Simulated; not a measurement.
Rows from a G0W0 calculation on SnS2 (P6_3mc) (G0W0 on LDA, plane waves, PAW; 12×12×2 mesh, 485 empty bands, screening to 130 eV, hard PAW files), in eV. Spin-orbit coupling is left out.

```csv
row,k,band,start,Σx,Σc at the solution,Vxc
A,"(0.000, 0.167, 0.000)",v1,6.182,-18.199,1.688,-16.108
B,"(0.000, -0.500, 0.000)",c2,7.723,-10.715,-3.448,-14.696
C,"(0.000, 0.167, 0.000)",c2,9.016,-11.793,-3.812,-16.191
D,"(0.000, 0.167, 0.000)",c1,8.897,-11.985,-3.730,-16.292
E,"(0.000, -0.500, 0.000)",c1,7.420,-10.462,-3.302,-14.274
F,"(0.000, -0.500, 0.000)",v1,5.981,-18.176,1.810,-15.940
```

Give the quasiparticle energies and the shift of each level.

The quasiparticle equation reads E = start + Σx + Σc(E) − Vxc.

```csv
row,E (eV),shift (eV)
A,5.779,−0.403
B,8.255,+0.533
C,9.601,+0.585
D,9.474,+0.577
E,7.930,+0.510
F,5.556,−0.425
```

The gap over the computed points goes from 1.23 eV to 2.15 eV.

Limits: not at the basis limit; no spin-orbit coupling.

Measured cost: 4.7 min on 1 × NVIDIA GB200 (shared by up to 2 runs) with 16 threads of Arm Neoverse V2, shared host (G0W0, LDA, SnS2, 6 atoms, k-mesh 12×12×2, cutoff 640 eV, 485 empty bands, screening cutoff 130 eV, contour deformation).

[Paths, hosts, dates, memory and timing lines, banners, echoed tables and standing remarks are left out of the program output.]

[Logs are printed without paths, hosts, clocks, repeated set-up lines and the standing remarks that a program may print on its own settings, such as how far it seeks lower states.]

[Runs of the session that timed out or met a known fault of the program may be left out.]

[Cells called generated may have been cut or substituted from an entry of the Crystallography Open Database or the Materials Project.]

[Hosts, paths, dates, database ids (printed as entryN), source tags and the programs' standing remarks are cut or masked in the printed files.]
